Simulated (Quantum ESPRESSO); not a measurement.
# Li2O (Fm-3m): modes at Γ and the response to a field, part 3 of 4

Which modes does Li2O (Fm-3m) have at the zone centre?

Quantum ESPRESSO 7.5; DFT LDA, scalar-relativistic, plane waves, PseudoDojo norm-conserving pseudopotentials.

So far. Step 6 (Modes with the sum rule): The rule moves no optical mode by more than 0.1 cm⁻¹. Step 7 (The LO-TO splitting (1 0 0)): The field moves one mode, from 481 to 742 cm⁻¹; the others stay.

## Step 9: Linear response at Γ, volume × 0.94

It starts from a fresh copy of the ground state of step 8.

The input, ph.in:

```
phonons
&INPUTPH
  prefix = 'x'
  outdir = './tmp'
  fildyn = 's.dyn'
  tr2_ph = 1.0d-18
  epsil  = .true.
/
0.000000000000 0.000000000000 0.000000000000
```

Started as:

```console
> OMP_NUM_THREADS=1 mpirun -n 4 ph.x -nk 4 -in ph.in > ph.out
```

Output:

```text
[banners, grids, parts of the stress and lines that vanish by symmetry left out]
[banner, memory and clock lines left out]
Program PHONON v.7.5

     ./tmp/x.save/

     IMPORTANT: XC functional enforced from input :
     Exchange-correlation= PW
                           (   1   4   0   0   0   0   0)
     Any further DFT definition will be discarded
     Please, verify this is what you really want

     G-vector sticks info

     Reading collected, re-writing distributed wavefunctions in ./tmp/

     Number and degeneracy of irreps per q-point
       N         xq(1)         xq(2)         xq(3)   N irreps
       1   0.000000000   0.000000000   0.000000000       3
        3   3   3

     Calculation of q =    0.0000000   0.0000000   0.0000000

     phonons

     bravais-lattice index     =            2
     lattice parameter (alat)  =       8.3137  a.u.
     unit-cell volume          =     143.6536 (a.u.)^3
     number of atoms/cell      =            3
     number of atomic types    =            2
     kinetic-energy cut-off    =      92.0000  Ry
     charge density cut-off    =     368.0000  Ry
     convergence threshold     =      1.0E-18
     beta                      =       0.7000
     number of iterations used =            4
     Exchange-correlation= PW
                           (   1   4   0   0   0   0   0)

     celldm(1)=    8.31366  celldm(2)=    0.00000  celldm(3)=    0.00000
     celldm(4)=    0.00000  celldm(5)=    0.00000  celldm(6)=    0.00000

     crystal axes: (cart. coord. in units of alat)
               a(1) = ( -0.5000  0.0000  0.5000 )
               a(2) = (  0.0000  0.5000  0.5000 )
               a(3) = ( -0.5000  0.5000  0.0000 )

     reciprocal axes: (cart. coord. in units 2 pi/alat)
               b(1) = ( -1.0000 -1.0000  1.0000 )
               b(2) = (  1.0000  1.0000  1.0000 )
               b(3) = ( -1.0000  1.0000 -1.0000 )

     Atoms inside the unit cell:

     Cartesian axes

     site n.  atom      mass           positions (alat units)
        1  Li      6.9400   tau(    1) = (   -0.75000    0.75000    0.75000  )
        2  Li      6.9400   tau(    2) = (   -0.25000    0.25000    0.25000  )
        3  O      15.9990   tau(    3) = (    0.00000    0.00000    0.00000  )

     Computing dynamical matrix for
                    q = (   0.0000000   0.0000000   0.0000000 )

     49 Sym.Ops. (with q -> -q+G )

     G cutoff =  644.2767  (  17153 G-vectors)     FFT grid: ( 36, 36, 36)
     number of k points=    29
                       cart. coord. in units 2pi/alat
        k(    1) = (   0.0000000   0.0000000   0.0000000), wk =   0.0039062
        k(    2) = (  -0.1250000   0.1250000  -0.1250000), wk =   0.0312500
        k(    3) = (  -0.2500000   0.2500000  -0.2500000), wk =   0.0312500
        [... further k-points left out ...]

     PseudoPot. # 1 for Li read from file:
     ./pseudo/Li.upf
     Pseudo is Norm-conserving, Zval =  3.0
     Using radial grid of 1944 points,  4 beta functions with:
                l(1) =   0
                l(2) =   0
                l(3) =   1
                l(4) =   1

     PseudoPot. # 2 for O  read from file:
     ./pseudo/O.upf
     Pseudo is Norm-conserving + core correction, Zval =  6.0
     Using radial grid of  926 points,  5 beta functions with:
                l(1) =   0
                l(2) =   0
                l(3) =   1
                l(4) =   1
                l(5) =   2

     Mode symmetry, O_h (m-3m)  point group:

     Electric field:
     Dielectric constant
     Born effective charges as d Force / d E

     Atomic displacements:
     There are    3 irreducible representations

     Representation     1      3 modes -  To be done

     Representation     2      3 modes -  To be done

     Representation     3      3 modes -  To be done

     Alpha used in Ewald sum =   2.8000

     Electric Fields Calculation

      iter #   1   av.it.:   5.6
      thresh= 1.000E-02 alpha_mix =  0.700 |ddv_scf|^2 =  1.426E-08

      iter #   2   av.it.:  10.3
      thresh= 1.194E-05 alpha_mix =  0.700 |ddv_scf|^2 =  1.337E-10

      iter #   3   av.it.:  10.5
      thresh= 1.156E-06 alpha_mix =  0.700 |ddv_scf|^2 =  8.826E-12

      iter #   4   av.it.:  10.5
      thresh= 2.971E-07 alpha_mix =  0.700 |ddv_scf|^2 =  1.393E-13

      iter #   5   av.it.:  10.2
      thresh= 3.732E-08 alpha_mix =  0.700 |ddv_scf|^2 =  7.667E-17

      iter #   6   av.it.:  10.4
      thresh= 8.756E-10 alpha_mix =  0.700 |ddv_scf|^2 =  2.634E-19

     End of electric fields calculation

          Dielectric constant in cartesian axis

          (       2.888469632       0.000000000       0.000000000 )
          (       0.000000000       2.888469632      -0.000000000 )
          (       0.000000000      -0.000000000       2.888469632 )

          Effective charges (d Force / dE) in cartesian axis without acoustic sum rule applied (asr)

           atom    1  Li    Mean Z*:        0.87869
      Ex  (        0.87869       -0.00000        0.00000 )
      Ey  (       -0.00000        0.87869       -0.00000 )
      Ez  (        0.00000       -0.00000        0.87869 )
           atom    2  Li    Mean Z*:        0.87869
      Ex  (        0.87869       -0.00000       -0.00000 )
      Ey  (       -0.00000        0.87869       -0.00000 )
      Ez  (        0.00000       -0.00000        0.87869 )
           atom    3  O     Mean Z*:       -1.75699
      Ex  (       -1.75699        0.00000       -0.00000 )
      Ey  (        0.00000       -1.75699        0.00000 )
      Ez  (       -0.00000        0.00000       -1.75699 )

          Effective charges Sum: Mean:        0.00039
              0.00039        0.00000       -0.00000
              0.00000        0.00039        0.00000
             -0.00000        0.00000        0.00039

          Effective charges (d Force / dE) in cartesian axis with asr applied:
           atom    1  Li    Mean Z*:        0.87856
      E*x (        0.87856       -0.00000        0.00000 )
      E*y (       -0.00000        0.87856       -0.00000 )
      E*z (        0.00000       -0.00000        0.87856 )
           atom    2  Li    Mean Z*:        0.87856
      E*x (        0.87856       -0.00000        0.00000 )
      E*y (       -0.00000        0.87856       -0.00000 )
      E*z (        0.00000       -0.00000        0.87856 )
           atom    3  O     Mean Z*:       -1.75712
      E*x (       -1.75712        0.00000       -0.00000 )
      E*y (        0.00000       -1.75712        0.00000 )
      E*z (       -0.00000        0.00000       -1.75712 )

     Representation #   1 modes #   1   2   3

     Self-consistent Calculation

      iter #   1   av.it.:   5.7
      thresh= 1.000E-02 alpha_mix =  0.700 |ddv_scf|^2 =  2.224E-07

      iter #   2   av.it.:  10.3
      thresh= 4.716E-05 alpha_mix =  0.700 |ddv_scf|^2 =  4.980E-09

      iter #   3   av.it.:  10.5
      thresh= 7.057E-06 alpha_mix =  0.700 |ddv_scf|^2 =  1.172E-11

      iter #   4   av.it.:  10.7
      thresh= 3.424E-07 alpha_mix =  0.700 |ddv_scf|^2 =  3.025E-14

      iter #   5   av.it.:  10.1
      thresh= 1.739E-08 alpha_mix =  0.700 |ddv_scf|^2 =  3.194E-16

      iter #   6   av.it.:  10.3
      thresh= 1.787E-09 alpha_mix =  0.700 |ddv_scf|^2 =  5.153E-18

      iter #   7   av.it.:  10.9
      thresh= 2.270E-10 alpha_mix =  0.700 |ddv_scf|^2 =  2.616E-21

     End of self-consistent calculation

     Convergence has been achieved

     Representation #   2 modes #   4   5   6

     Self-consistent Calculation

      iter #   1   av.it.:   6.7
      thresh= 1.000E-02 alpha_mix =  0.700 |ddv_scf|^2 =  1.064E-06

[...]
End of self-consistent calculation

     Convergence has been achieved

     Representation #   3 modes #   7   8   9

     Self-consistent Calculation

      iter #   1   av.it.:   5.3
      thresh= 1.000E-02 alpha_mix =  0.700 |ddv_scf|^2 =  1.277E-07

      iter #   2   av.it.:  10.5
      thresh= 3.573E-05 alpha_mix =  0.700 |ddv_scf|^2 =  4.273E-09

      iter #   3   av.it.:  10.8
      thresh= 6.537E-06 alpha_mix =  0.700 |ddv_scf|^2 =  1.506E-11

      iter #   4   av.it.:  11.1
      thresh= 3.881E-07 alpha_mix =  0.700 |ddv_scf|^2 =  3.232E-13

      iter #   5   av.it.:  10.7
      thresh= 5.685E-08 alpha_mix =  0.700 |ddv_scf|^2 =  2.085E-15

      iter #   6   av.it.:  10.9
      thresh= 4.566E-09 alpha_mix =  0.700 |ddv_scf|^2 =  6.988E-18

      iter #   7   av.it.:  11.0
      thresh= 2.643E-10 alpha_mix =  0.700 |ddv_scf|^2 =  3.697E-19

     End of self-consistent calculation

     Convergence has been achieved

     Number of q in the star =    1
     List of q in the star:
          1   0.000000000   0.000000000   0.000000000

          Dielectric constant in cartesian axis

          (       2.888469632       0.000000000       0.000000000 )
          (       0.000000000       2.888469632      -0.000000000 )
          (       0.000000000      -0.000000000       2.888469632 )

          Effective charges (d Force / dE) in cartesian axis without acoustic sum rule applied (asr)

           atom    1  Li    Mean Z*:        0.87869
      Ex  (        0.87869       -0.00000        0.00000 )
      Ey  (       -0.00000        0.87869       -0.00000 )
      Ez  (        0.00000       -0.00000        0.87869 )
           atom    2  Li    Mean Z*:        0.87869
      Ex  (        0.87869       -0.00000       -0.00000 )
      Ey  (       -0.00000        0.87869       -0.00000 )
      Ez  (        0.00000       -0.00000        0.87869 )
           atom    3  O     Mean Z*:       -1.75699
      Ex  (       -1.75699        0.00000       -0.00000 )
      Ey  (        0.00000       -1.75699        0.00000 )
      Ez  (       -0.00000        0.00000       -1.75699 )

          Effective charges Sum: Mean:        0.00039
              0.00039        0.00000       -0.00000
              0.00000        0.00039        0.00000
             -0.00000        0.00000        0.00039

          Effective charges (d Force / dE) in cartesian axis with asr applied:
           atom    1  Li    Mean Z*:        0.87856
      E*x (        0.87856       -0.00000        0.00000 )
      E*y (       -0.00000        0.87856       -0.00000 )
      E*z (        0.00000       -0.00000        0.87856 )
           atom    2  Li    Mean Z*:        0.87856
      E*x (        0.87856       -0.00000        0.00000 )
      E*y (       -0.00000        0.87856       -0.00000 )
      E*z (        0.00000       -0.00000        0.87856 )
           atom    3  O     Mean Z*:       -1.75712
      E*x (       -1.75712        0.00000       -0.00000 )
      E*y (        0.00000       -1.75712        0.00000 )
      E*z (       -0.00000        0.00000       -1.75712 )

     Diagonalizing the dynamical matrix

     q = (    0.000000000   0.000000000   0.000000000 )

 **************************************************************************
     freq (    1) =       0.044032 [THz] =       1.468736 [cm-1]
     freq (    2) =       0.044032 [THz] =       1.468736 [cm-1]
     freq (    3) =       0.044032 [THz] =       1.468736 [cm-1]
     freq (    4) =      16.095109 [THz] =     536.875048 [cm-1]
     freq (    5) =      16.095109 [THz] =     536.875048 [cm-1]
     freq (    6) =      16.095109 [THz] =     536.875048 [cm-1]
     freq (    7) =      18.088970 [THz] =     603.383085 [cm-1]
     freq (    8) =      18.088970 [THz] =     603.383085 [cm-1]
     freq (    9) =      18.088970 [THz] =     603.383085 [cm-1]
 **************************************************************************

     Mode symmetry, O_h (m-3m)  point group:

     freq (   1-   3) =          1.5  [cm-1]   --> T_1u G_15  G_4- I
     freq (   4-   6) =        536.9  [cm-1]   --> T_1u G_15  G_4- I
     freq (   7-   9) =        603.4  [cm-1]   --> T_2g G_25' G_5+ R
```

It took 23 s on 4 MPI ranks of Intel Xeon 6975P-C (Granite Rapids), shared host.

Numbers from this step:

```
miss of the charge sum rule                                       : 3.90e-4 e
largest acoustic frequency at the zone centre before the sum rule : 1.47 cm⁻¹
highest optical zone-centre mode (no LO-TO term)                  : 603.4 cm⁻¹
lowest optical zone-centre mode                                   : 536.9 cm⁻¹
mean high-frequency dielectric constant                           : 2.889
largest Born charge in size (third of the trace)                  : 1.757 e
```

Born charge (rows field, columns displacement), before the sum rule (e), principal values of the symmetric part by kind of site:

```csv
atom,atoms with these values,low,middle,high,mean
Li1,2,0.88,0.88,0.88,0.88
O3,1,-1.76,-1.76,-1.76,-1.76
```

In full for Li1:

```
0.88 0.00 0.00
0.00 0.88 0.00
0.00 0.00 0.88
```

High-frequency dielectric tensor:

```
2.89 0.00 0.00
0.00 2.89 0.00
0.00 0.00 2.89
```

The highest optical mode without the LO-TO term lies at 603.4 cm⁻¹, and the lowest at 536.9 cm⁻¹.

## Step 10: Ground state, volume × 0.97

The input, scf.in:

```
&CONTROL
  calculation = 'scf'
  prefix      = 'x'
  outdir      = './tmp'
  pseudo_dir  = './pseudo'
  tprnfor     = .true.
  tstress     = .true.
/
&SYSTEM
  ibrav       = 2
  celldm(1)   = 8.40117723
  nat         = 3
  ntyp        = 2
  ecutwfc     = 92.0
  occupations = 'fixed'
  nbnd        = 8
/
&ELECTRONS
  conv_thr         = 1.0d-12
  mixing_beta      = 0.7
  electron_maxstep = 100
/
ATOMIC_SPECIES
 Li      6.9400  Li.upf
 O      15.9990  O.upf
ATOMIC_POSITIONS crystal
 Li     0.750000000   0.750000000   0.750000000
 Li     0.250000000   0.250000000   0.250000000
 O      0.000000000   0.000000000   0.000000000
K_POINTS automatic
 8 8 8 0 0 0
```

Started as:

```console
> OMP_NUM_THREADS=1 mpirun -n 4 pw.x -nk 4 -in scf.in > scf.out
```

Output:

```text
[banners, grids, parts of the stress and lines that vanish by symmetry left out]
[banner, memory and clock lines left out]
Program PWSCF v.7.5

[...]
kinetic-energy cutoff     =      92.0000  Ry
     charge density cutoff     =     368.0000  Ry
     scf convergence threshold =      1.0E-12
[...]
Exchange-correlation= SLA  PW   NOGX NOGC
                           (   1   4   0   0   0   0   0)
[...]
48 Sym. Ops., with inversion, found
[...]
number of k points=    29
[...]
End of self-consistent calculation
[...]
highest occupied, lowest unoccupied level (ev):     3.2472    8.2857
!    total energy              =     -61.75361200 Ry
[...]
convergence has been achieved in  11 iterations
[...]
atom    1 type  1   force =     0.00000000    0.00000000    0.00000000
     atom    2 type  1   force =     0.00000000    0.00000000    0.00000000
     atom    3 type  2   force =     0.00000000    0.00000000    0.00000000
     Total force =     0.000000     Total SCF correction =     0.000000
[...]
total   stress  (Ry/bohr**3)                   (kbar)     P=       30.48
[...]
XML data file, charge density, pseudopotentials, collected wavefunctions
```

Wall time 2.8 s (4 MPI ranks).

Read from the output:

```
volume per atom   : 7.322 Å³
pressure          : 3.048 GPa
gap on the k-mesh : 5.039 eV
```

## Step 11: Linear response at Γ, volume × 0.97

It starts from a fresh copy of the ground state of step 10.

ph.in is that of step 9.

Started as:

```console
> OMP_NUM_THREADS=1 mpirun -n 4 ph.x -nk 4 -in ph.in > ph.out
```

Output:

```text
[banners, grids, parts of the stress and lines that vanish by symmetry left out]
[banner, memory and clock lines left out]
Program PHONON v.7.5

[...]
Exchange-correlation= PW
                           (   1   4   0   0   0   0   0)
[...]
kinetic-energy cut-off    =      92.0000  Ry
     charge density cut-off    =     368.0000  Ry
     convergence threshold     =      1.0E-18
[...]
Exchange-correlation= PW
                           (   1   4   0   0   0   0   0)
[...]
q = (   0.0000000   0.0000000   0.0000000 )
     49 Sym.Ops. (with q -> -q+G )
     G cutoff =  657.9129  (  17573 G-vectors)     FFT grid: ( 40, 40, 40)
     number of k points=    29
[...]
Mode symmetry, O_h (m-3m)  point group:
[...]
Dielectric constant
[...]
End of electric fields calculation
          Dielectric constant in cartesian axis
          (       2.892204836      -0.000000000       0.000000000 )
[...]
Effective charges Sum: Mean:        0.00041
[...]
Effective charges (d Force / dE) in cartesian axis with asr applied:
           atom    1  Li    Mean Z*:        0.88380
[...]
atom    2  Li    Mean Z*:        0.88380
[...]
atom    3  O     Mean Z*:       -1.76761
[...]
q = (    0.000000000   0.000000000   0.000000000 )
[...]
freq (    1) =       0.082515 [THz] =       2.752395 [cm-1]
     freq (    2) =       0.082515 [THz] =       2.752395 [cm-1]
     freq (    3) =       0.082515 [THz] =       2.752395 [cm-1]
     freq (    4) =      15.236907 [THz] =     508.248526 [cm-1]
     freq (    5) =      15.236907 [THz] =     508.248526 [cm-1]
     freq (    6) =      15.236907 [THz] =     508.248526 [cm-1]
     freq (    7) =      17.461634 [THz] =     582.457402 [cm-1]
     freq (    8) =      17.461634 [THz] =     582.457402 [cm-1]
     freq (    9) =      17.461634 [THz] =     582.457402 [cm-1]
[...]
Mode symmetry, O_h (m-3m)  point group:
     freq (   1-   3) =          2.8  [cm-1]   --> T_1u G_15  G_4- I
     freq (   4-   6) =        508.2  [cm-1]   --> T_1u G_15  G_4- I
     freq (   7-   9) =        582.5  [cm-1]   --> T_2g G_25' G_5+ R
```

Elapsed: 31 s, on 4 MPI ranks.

Read from the output:

- miss of the charge sum rule: 4.10e-4 e
- largest acoustic frequency at the zone centre before the sum rule: 2.75 cm⁻¹
- highest optical zone-centre mode (no LO-TO term): 582.5 cm⁻¹
- lowest optical zone-centre mode: 508.2 cm⁻¹
- mean high-frequency dielectric constant: 2.892
- largest Born charge in size (third of the trace): 1.768 e

Born charge (rows field, columns displacement), before the sum rule (e), principal values of the symmetric part by kind of site:

```csv
atom,atoms with these values,low,middle,high,mean
Li1,2,0.88,0.88,0.88,0.88
O3,1,-1.77,-1.77,-1.77,-1.77
```

In full for Li1:

```
0.88 0.00 0.00
0.00 0.88 0.00
0.00 0.00 0.88
```

The highest optical mode without the LO-TO term lies at 582.5 cm⁻¹, -20.9 from the run before, and the lowest at 508.2 cm⁻¹.

## Step 12: Self-consistent run for the response, volume × 1.03

scf.in: that of step 10 with these lines changed.

```diff
@@ -10,3 +10,3 @@
   ibrav       = 2
-  celldm(1)   = 8.40117723
+  celldm(1)   = 8.57094372
   nat         = 3
```

Started as:

```console
> OMP_NUM_THREADS=1 mpirun -n 4 pw.x -nk 4 -in scf.in > scf.out
```

Output:

```text
[banners, grids, parts of the stress and lines that vanish by symmetry left out]
[banner, memory and clock lines left out]
Program PWSCF v.7.5

[...]
kinetic-energy cutoff     =      92.0000  Ry
     charge density cutoff     =     368.0000  Ry
     scf convergence threshold =      1.0E-12
[...]
Exchange-correlation= SLA  PW   NOGX NOGC
                           (   1   4   0   0   0   0   0)
[...]
48 Sym. Ops., with inversion, found
[...]
number of k points=    29
[...]
End of self-consistent calculation
[...]
highest occupied, lowest unoccupied level (ev):     2.8061    7.7365
!    total energy              =     -61.75365784 Ry
[...]
convergence has been achieved in  13 iterations
[...]
atom    1 type  1   force =     0.00000000    0.00000000    0.00000000
     atom    2 type  1   force =    -0.00000000    0.00000000   -0.00000000
     atom    3 type  2   force =     0.00000000    0.00000000    0.00000000
     Total force =     0.000000     Total SCF correction =     0.000000
[...]
total   stress  (Ry/bohr**3)                   (kbar)     P=      -26.31
[...]
XML data file, charge density, pseudopotentials, collected wavefunctions
```

The job ended after 3.2 s (4 MPI ranks).

This step gave:

```
volume per atom   : 7.775 Å³
pressure          : -2.631 GPa
gap on the k-mesh : 4.930 eV
```

[end of part 3 of 4]

[Host names and launcher messages were left out of these logs when they were recorded.]

[Logs are printed without paths, hosts, clocks, repeated set-up lines and the standing remarks that a program may print on its own settings, such as how far it seeks lower states.]

[Hosts, paths, dates, database ids (printed as entryN), source tags and the programs' standing remarks are cut or masked in the printed files.]
